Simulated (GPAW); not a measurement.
### How the form of the self-energy moves the gap of Sr2HN (R-3m)

It takes space group R-3m (No. 166, trigonal). The conventional cell has a = 3.813 Å, b = 3.813 Å, c = 18.907 Å, α = 90.00°, β = 90.00°, γ = 120.00°. Nearest to Sr lie 3 N at 2.59 Å and 3 H at 2.84 Å. H has 6 Sr at 2.84 Å nearest. N has 6 Sr at 2.59 Å nearest. Farther neighbours and most contacts between anions are not listed.

```xyz
4
Lattice="1.9067 1.1009 6.3023 -1.9067 1.1009 6.3023 0.0000 -2.2017 6.3023" Properties=species:S:1:pos:R:3 pbc="T T T"
Sr    0.0000    0.0000   14.3929
Sr    0.0000    0.0000    4.5139
H     0.0000    0.0000    0.0000
N     0.0000    0.0000    9.4534
```

| Property | Result |
| --- | --- |
| method | DFT, LDA, plane waves, PAW (and 3 further levels or steps) |
| program | GPAW 26.7.0 |
| settings of one run | cutoff 600 eV, GPAW PAW setups 1.2.1 data release, 4×4×4 k-mesh, nbands 277 |
| cost | 6 runs, 19 min in all on 4 MPI ranks of Arm Neoverse V2, shared host (the runs of this entry) |
| notes | The cell and positions are those that the Materials Project relaxed with its own functionals (PBE, PBE+U or r2SCAN), kept fixed. Limits: no spin-orbit coupling. Bands and cutoff are finite, so the gap is not at the basis limit. The miss can reach some tenths of an eV and take either sign; the mesh is an error of its own. The program warns of a poor linear fit in the extrapolation of some level, so the extrapolated values are rough. |
| G0W0, Godby-Needs plasmon pole | 2.416 eV |
| one-shot HSE06 | 3.032 eV |
| G0W0, extrapolated in the cutoff | 2.777 eV |
| one-shot PBE0 | 3.731 eV |
| G0W0, full frequency, Hilbert transform | 2.399 eV |
| known limits | not at the basis limit; no spin-orbit coupling |

One-shot HSE06: +0.616 eV against G0W0, Godby-Needs plasmon pole. G0W0, extrapolated in the cutoff: +0.362 eV against G0W0, Godby-Needs plasmon pole, at other bands or cutoff, so not like for like.

[Paths, hosts, dates, memory and timing lines, banners, echoed tables and standing remarks are left out of the program output.]

[Logs are printed without paths, hosts, clocks, repeated set-up lines and the standing remarks that a program may print on its own settings, such as how far it seeks lower states.]

[Runs of the session that timed out or met a known fault of the program may be left out.]

[Hosts, paths, dates, database ids (printed as entryN), source tags and the programs' standing remarks are cut or masked in the printed files.]
